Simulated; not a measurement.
**One crystal, many levels of theory: LaCuSeO (P4/nmm)**

What gap does each level of theory give for LaCuSeO (P4/nmm), and in what time?

Program: an electronic-structure code. Level of theory: density functionals, hybrids and G0W0, plane waves, PAW. Results are calculated unless marked as measured.

**The experiments to reproduce.**

- Gap 2.82 eV: experimental gap quoted from literature; bulk crystal (quoted in “Optimizing accuracy and efficacy in data-driven materials discovery for the solar production of hydrogen”, 2021, arxiv:2102.01154).

This is a report of a sequence of runs, with most program output left out.

In doubt: one-shot GW on d or f shells is unsure (steps 7, 8, 9), so the values of those runs are not to be relied on; masses and optical values from hybrid runs of this build are listed as unsure (step 8), which bears on the screening that GW takes from such a start.

### 1. The starting structure

The structure is tetragonal, space group P4/nmm (No. 129). The conventional cell has a = 4.067 Å, b = 4.067 Å, c = 8.797 Å, α = 90.00°, β = 90.00°, γ = 90.00°. La has 4 O at 2.38 Å and 4 Se at 3.33 Å nearest. Nearest to Cu lie 4 Se at 2.52 Å. Nearest to Se lie 4 Cu at 2.52 Å and 4 La at 3.33 Å. O has 4 La at 2.38 Å nearest. Farther neighbours and most contacts between anions are not listed.

The cell and positions come from the Crystallography Open Database and are kept as given unless a step says otherwise. Spin-orbit coupling is left out unless a step names it.

The logs state that the PAW files were generated under PBE.

### 2. LDA on the 6×6×4 mesh

This step: DFT, LDA, plane waves, PAW; PAW set soft_1.

File input.yaml:

```yaml
crystal:
  lattice:
    - [4.06712, 0.0, 0.0]
    - [0.0, 4.06712, 0.0]
    - [0.0, 0.0, 8.7975]
  atoms:
    - { symbol: La, position: [0.5, 0.0, 0.1398] }
    - { symbol: La, position: [0.0, 0.5, 0.8602] }
    - { symbol: Cu, position: [0.5, 0.5, 0.5] }
    - { symbol: Cu, position: [0.0, 0.0, 0.5] }
    - { symbol: Se, position: [0.5, 0.0, 0.6698] }
    - { symbol: Se, position: [0.0, 0.5, 0.3302] }
    - { symbol: O, position: [0.5, 0.5, 0.0] }
    - { symbol: O, position: [0.0, 0.0, 0.0] }
kpoints:
  mp_grid: { grid: [6, 6, 4] }
  band_path:
    path:
      - [0.0, 0.0, 0.0]
      - [0.0, 0.5, 0.0]
      - [0.5, 0.5, 0.0]
      - [0.0, 0.0, 0.5]
      - [0.0, 0.5, 0.5]
      - [0.5, 0.5, 0.5]
    npoints: 1
hamiltonian:
  xc: lda
  pseudopotentials: { kind: paw, paw: { folder: soft_1 }, xc_functional: pbe }
scf:
  occupations: { method: fixed }
  n_extra_bands: 6
output:
  eigenvalues: true
  forces: true
  stress: true
  write_density: true
  write_potential: true
  elf: true
  volumetric_format: npy
```

Command:

```bash
> dft run input.yaml --threads 2 --pin off --max-ram 92160MiB --backend cuda --events-out ev --progress --plain --runs-dir out --devices 1 --max-vram 13GiB
```

It took 5.7 s on 1 × NVIDIA H100 80GB HBM3 (shared by 6 runs) with 2 threads of AMD EPYC 7R13 (Zen 3), shared host; peak memory 1 GiB.

Numbers from this step:

```yaml
pressure: -6.698 GPa
gap: 1.412 eV
valence_top_at: Γ
conduction_bottom_at: Γ
least_direct_gap: 1.412 eV
```

Over mesh and listed points the gap is 1.412 eV, direct, at k = Γ. The pressure in this cell is -7 GPa; the cell is kept.

### 3. r2SCAN on the 6×6×4 mesh

Levels along a band path and on the mesh show where this functional puts the band edges.

This step: DFT, r2SCAN, plane waves, PAW; PAW set soft_1.

input.yaml, the sections that differ from step 2:

```yaml
kpoints:
  mp_grid: { grid: [6, 6, 4] }
  band_path:
    path:
      - [[0.0, 0.0, 0.0], [0.0, 0.5, 0.0], [0.5, 0.5, 0.0], [0.0, 0.0, 0.0], [0.0, 0.0, 0.5], [0.0, 0.5, 0.5], [0.5, 0.5, 0.5], [0.0, 0.0, 0.5]]
      - [[0.0, 0.5, 0.0], [0.0, 0.5, 0.5]]
      - [[0.5, 0.5, 0.0], [0.5, 0.5, 0.5]]
    npoints: 10
hamiltonian:
  xc: r2scan
  pseudopotentials: { kind: paw, paw: { folder: soft_1 } }
scf:
  occupations: { method: fermi_dirac, width: 0.02 }
  n_extra_bands: 6
# crystal, output: as in step 2
```

Wall time 46 s (1 × NVIDIA H100 80GB HBM3 (shared by 6 runs) with 2 threads); peak memory 1.3 GiB; 76 s of CPU time.

Numbers from this step:

| Quantity | Value |
| --- | --- |
| pressure | -0.4563 GPa |
| filled bands | 52 |
| gap | 1.889 eV |
| valence top at | Γ |
| conduction bottom at | Γ |
| least direct gap | 1.889 eV |

Over mesh and path the gap is 1.889 eV, direct, at k = Γ. r2SCAN against LDA: 1.889 − 1.412 = +0.477 eV. The runs also differ in plane-wave cutoff (420 eV and 500 eV), so how much of this comes from the functional alone is not known.

### 4. r2SCAN+SOC on the 6×6×4 mesh

This run has two-component orbitals with spin-orbit coupling.

This step: DFT, r2SCAN with spin-orbit coupling, plane waves, PAW; PAW set soft_1.

File input.yaml:

```yaml
crystal:
  lattice:
    - [4.06712, 0.0, 0.0]
    - [0.0, 4.06712, 0.0]
    - [0.0, 0.0, 8.7975]
  atoms:
    - { symbol: La, position: [0.5, 0.0, 0.1398] }
    - { symbol: La, position: [0.0, 0.5, 0.8602] }
    - { symbol: Cu, position: [0.5, 0.5, 0.5] }
    - { symbol: Cu, position: [0.0, 0.0, 0.5] }
    - { symbol: Se, position: [0.5, 0.0, 0.6698] }
    - { symbol: Se, position: [0.0, 0.5, 0.3302] }
    - { symbol: O, position: [0.5, 0.5, 0.0] }
    - { symbol: O, position: [0.0, 0.0, 0.0] }
kpoints:
  mp_grid: { grid: [6, 6, 4] }
  band_path:
    path:
      - [0.0, 0.0, 0.0]
      - [0.0, 0.5, 0.0]
      - [0.5, 0.5, 0.0]
      - [0.0, 0.0, 0.5]
      - [0.0, 0.5, 0.5]
      - [0.5, 0.5, 0.5]
    npoints: 1
hamiltonian:
  xc: r2scan
  pseudopotentials: { kind: paw_fr, paw: { folder: soft_1 } }
scf:
  occupations: { method: fixed }
  n_extra_bands: 12
magnetization:
  noncollinear: true
  spin_orbit: true
output:
  eigenvalues: true
  forces: true
  stress: true
```

Wall time 19 s (1 × NVIDIA H100 80GB HBM3 (shared by 6 runs) with 2 threads); peak memory 1.4 GiB; 15 s of CPU time.

This step gave:

```yaml
pressure: -0.4567 GPa
gap: 1.835 eV
valence_top_at: Γ
conduction_bottom_at: Γ
least_direct_gap: 1.835 eV
```

Over mesh and listed points the gap is 1.835 eV, direct, at k = Γ. r2SCAN+SOC against r2SCAN: 1.835 − 1.889 = −0.054 eV, with the same mesh, set of files (read in its fully relativistic form for the spin-orbit run) and cutoff, and both edges at the same k points. The spin-orbit run sees mesh and listed points alone, so its gap is an upper bound: the coupling can move an edge off these points, and the change over the zone, its sign included where it is small, is not known.

### 5. HSE06 on the 4×4×2 mesh

HSE06 mixes in a quarter of exact exchange at short range.

This step: DFT, HSE06, plane waves, PAW; PAW set soft_1.

input.yaml: that of step 4 with these lines changed.

```diff
@@ -15,3 +15,3 @@
 kpoints:
-  mp_grid: { grid: [6, 6, 4] }
+  mp_grid: { grid: [4, 4, 2] }
   band_path:
@@ -26,13 +26,8 @@
 hamiltonian:
-  xc: r2scan
-  pseudopotentials: { kind: paw_fr, paw: { folder: soft_1 } }
+  xc: hse06
+  pseudopotentials: { kind: paw, paw: { folder: soft_1 } }
 scf:
   occupations: { method: fixed }
-  n_extra_bands: 12
-magnetization:
-  noncollinear: true
-  spin_orbit: true
+  n_extra_bands: 6
 output:
   eigenvalues: true
-  forces: true
-  stress: true
```

Run time: 57 s. Hardware: 1 × NVIDIA H100 80GB HBM3 (shared by 6 runs) with 2 threads; peak memory 1.4 GiB.

Numbers from this step:

```
gap                     : 2.735 eV
valence top at          : Γ
conduction bottom at    : Γ
least direct gap        : 2.735 eV
exact-exchange fraction : 0.25
```

Over mesh and listed points the gap is 2.735 eV, direct, at k = Γ. HSE06 against LDA: 2.735 − 1.412 = +1.323 eV. The runs also differ in mesh (6×6×4 and 4×4×2), so how much of this comes from the functional alone is not known.

### 6. PBE0 on the 4×4×2 mesh

PBE0 mixes in a quarter of exact exchange at all distances.

This step: DFT, PBE0, plane waves, PAW; PAW set soft_1.

input.yaml: that of step 5 with these lines changed.

```diff
@@ -26,3 +26,3 @@
 hamiltonian:
-  xc: hse06
+  xc: pbe0
   pseudopotentials: { kind: paw, paw: { folder: soft_1 } }
@@ -33 +33,5 @@
   eigenvalues: true
+  write_density: true
+  write_potential: true
+  elf: true
+  volumetric_format: npy
```

Wall time 60 s (1 × NVIDIA H100 80GB HBM3 (shared by 6 runs) with 2 threads); peak memory 1.4 GiB; 76 s of CPU time.

Numbers from this step:

* gap: 3.423 eV
* valence top at: Γ
* conduction bottom at: Γ
* least direct gap: 3.423 eV
* exact-exchange fraction: 0.25

Over mesh and listed points the gap is 3.423 eV, direct, at k = Γ. PBE0 against HSE06: 3.423 − 2.735 = +0.688 eV, with the same mesh, files and cutoff, and both edges at the same k points.

### 7. G0W0@r2SCAN, 4×4×2 mesh, 934 empty bands, screening to 200 eV, PAW set soft_1 files

G0W0 replaces the xc potential by a self-energy built once from the orbitals of the start. Levels are corrected in the window of bands that the input names, at points of the mesh.

This step: G0W0 on r2SCAN, plane waves, PAW; PAW set soft_1.

File input.yaml:

```yaml
crystal:
  lattice:
    - [4.06712, 0.0, 0.0]
    - [0.0, 4.06712, 0.0]
    - [0.0, 0.0, 8.7975]
  atoms:
    - { symbol: La, position: [0.5, 0.0, 0.1398] }
    - { symbol: La, position: [0.0, 0.5, 0.8602] }
    - { symbol: Cu, position: [0.5, 0.5, 0.5] }
    - { symbol: Cu, position: [0.0, 0.0, 0.5] }
    - { symbol: Se, position: [0.5, 0.0, 0.6698] }
    - { symbol: Se, position: [0.0, 0.5, 0.3302] }
    - { symbol: O, position: [0.5, 0.5, 0.0] }
    - { symbol: O, position: [0.0, 0.0, 0.0] }
kpoints:
  mp_grid: { grid: [4, 4, 2] }
hamiltonian:
  xc: r2scan
  pseudopotentials: { kind: paw, paw: { folder: soft_1 } }
scf:
  occupations: { method: fixed }
gw:
  n_empty_bands: 934
  ecut_chi: 200.0
  qp_bands: [v2, c2]
  qp_kpoints: band_edges
  screening: { model: contour_deformation }
```

Wall time 2.9 min (1 × NVIDIA H100 80GB HBM3 (shared by 6 runs) with 2 threads); peak memory 3.9 GiB; 4.9 min of CPU time.

This step gave:

```
bands summed                                    : 986
RPA ε∞ on this mesh (eigenvalues)               : 5.999, 7.576, 7.576
plane waves in the screening matrix             : 945
G0W0 gap over the corrected points              : 2.360 eV
k of the valence top                            : 0, 0, 0
k of the conduction bottom                      : 0, 0, 0
starting gap on the mesh                        : 1.890 eV
Z at the valence top                            : 0.7334
Z at the conduction bottom                      : 0.7997
least direct G0W0 gap over the corrected points : 2.360 eV
```

Over all 12 irreducible mesh points the G0W0 gap is 2.360 eV, direct, at k = Γ. The r2SCAN gap of this run on the mesh is 1.890 eV. Other states bound it: the two that bound the G0W0 gap lie 2.039 eV apart in r2SCAN, so state for state the correction is 2.360 − 2.039 = +0.321 eV, while gap against gap it is 2.360 − 1.890 = +0.470 eV.

### 8. G0W0@HSE06, 4×4×2 mesh, 434 empty bands, screening to 120 eV, PAW set soft_1 files

This step: G0W0 on HSE06, plane waves, PAW; PAW set soft_1.

input.yaml: that of step 7 with these lines changed.

```diff
@@ -17,3 +17,3 @@
 hamiltonian:
-  xc: r2scan
+  xc: hse06
   pseudopotentials: { kind: paw, paw: { folder: soft_1 } }
@@ -22,4 +22,4 @@
 gw:
-  n_empty_bands: 934
-  ecut_chi: 200.0
+  n_empty_bands: 434
+  ecut_chi: 120
   qp_bands: [v2, c2]
```

Run time: 2.1 min. Hardware: 1 × NVIDIA H100 80GB HBM3 (shared by 6 runs) with 2 threads; peak memory 2.3 GiB; 2.5 min of CPU time.

This step gave:

* bands summed: 486
* RPA ε∞ on this mesh (eigenvalues): 5.148, 6.262, 6.262
* plane waves in the screening matrix: 427
* G0W0 gap over the corrected points: 2.703 eV
* k of the valence top: 0, 0, 0
* k of the conduction bottom: 0, 0, 0
* starting gap on the mesh: 2.735 eV
* Z at the valence top: 0.7756
* Z at the conduction bottom: 0.8202
* least direct G0W0 gap over the corrected points: 2.703 eV

Over 10 of 12 irreducible mesh points the G0W0 gap is 2.703 eV, direct, at k = Γ. The HSE06 gap of this run on the mesh is 2.735 eV. The two states that bound the G0W0 gap lie that far apart at the start, so the correction of the gap is 2.703 − 2.735 = −0.032 eV. G0W0@HSE06 against G0W0@r2SCAN with 486 bands (a further run, in the table below): 2.703 − 2.409 = +0.294 eV. The runs also differ in plane-wave cutoff (500 eV and 420 eV), so how much of this comes from the start alone is not known.

### 9. G0W0@LDA, 4×4×2 mesh, 434 empty bands, screening to 120 eV, PAW set soft_1 files

This step: G0W0 on LDA, plane waves, PAW; PAW set soft_1.

input.yaml: that of step 8 with these lines changed.

```diff
@@ -17,4 +17,4 @@
 hamiltonian:
-  xc: hse06
-  pseudopotentials: { kind: paw, paw: { folder: soft_1 } }
+  xc: lda
+  pseudopotentials: { kind: paw, paw: { folder: soft_1 }, xc_functional: pbe }
 scf:
```

Wall time 22 s (1 × NVIDIA H100 80GB HBM3 (shared by 6 runs) with 2 threads); peak memory 1.8 GiB; 29 s of CPU time.

This step gave:

```yaml
bands_summed: 486
rpa_eps_infinity_on_this_mesh_eigenvalues: 7.200, 9.906, 9.906
plane_waves_in_the_screening_matrix: 427
g0w0_gap_over_the_corrected_points: 2.330 eV
k_of_the_valence_top: 0, 0, 0
k_of_the_conduction_bottom: 0, 0, 0
starting_gap_on_the_mesh: 1.411 eV
z_at_the_valence_top: 0.7259
z_at_the_conduction_bottom: 0.7853
least_direct_g0w0_gap_over_the_corrected_points: 2.330 eV
```

Over 9 of 12 irreducible mesh points the G0W0 gap is 2.330 eV, direct, at k = Γ. The LDA gap of this run on the mesh is 1.411 eV. The two states that bound the G0W0 gap lie that far apart at the start, so the correction of the gap is 2.330 − 1.411 = +0.919 eV. G0W0@LDA against G0W0@HSE06 with 486 bands: 2.330 − 2.703 = −0.373 eV, with the same mesh, files and cutoffs, and both edges at the same k points.

[end of part 1 of 2]

[Paths, hosts, dates, memory and timing lines, banners, echoed tables and standing remarks are left out of the program output.]

[Logs are printed without paths, hosts, clocks, repeated set-up lines and the standing remarks that a program may print on its own settings, such as how far it seeks lower states.]

[Runs of the session that timed out or met a known fault of the program may be left out.]

[Cells called generated may have been cut or substituted from an entry of the Crystallography Open Database or the Materials Project.]

[Hosts, paths, dates, database ids (printed as entryN), source tags and the programs' standing remarks are cut or masked in the printed files.]

[Where an RPA ε∞ is given, it is that of the G0W0 mesh and is not shown converged in it. Names of k-points follow the symmetry that the program found, which can be lower than the space group named. Band edges on a path are those of the sampled points; other points can move an edge, and change direct to indirect where valleys lie close.]

[Hybrid gaps are those of their k-mesh and are not shown converged in it.]
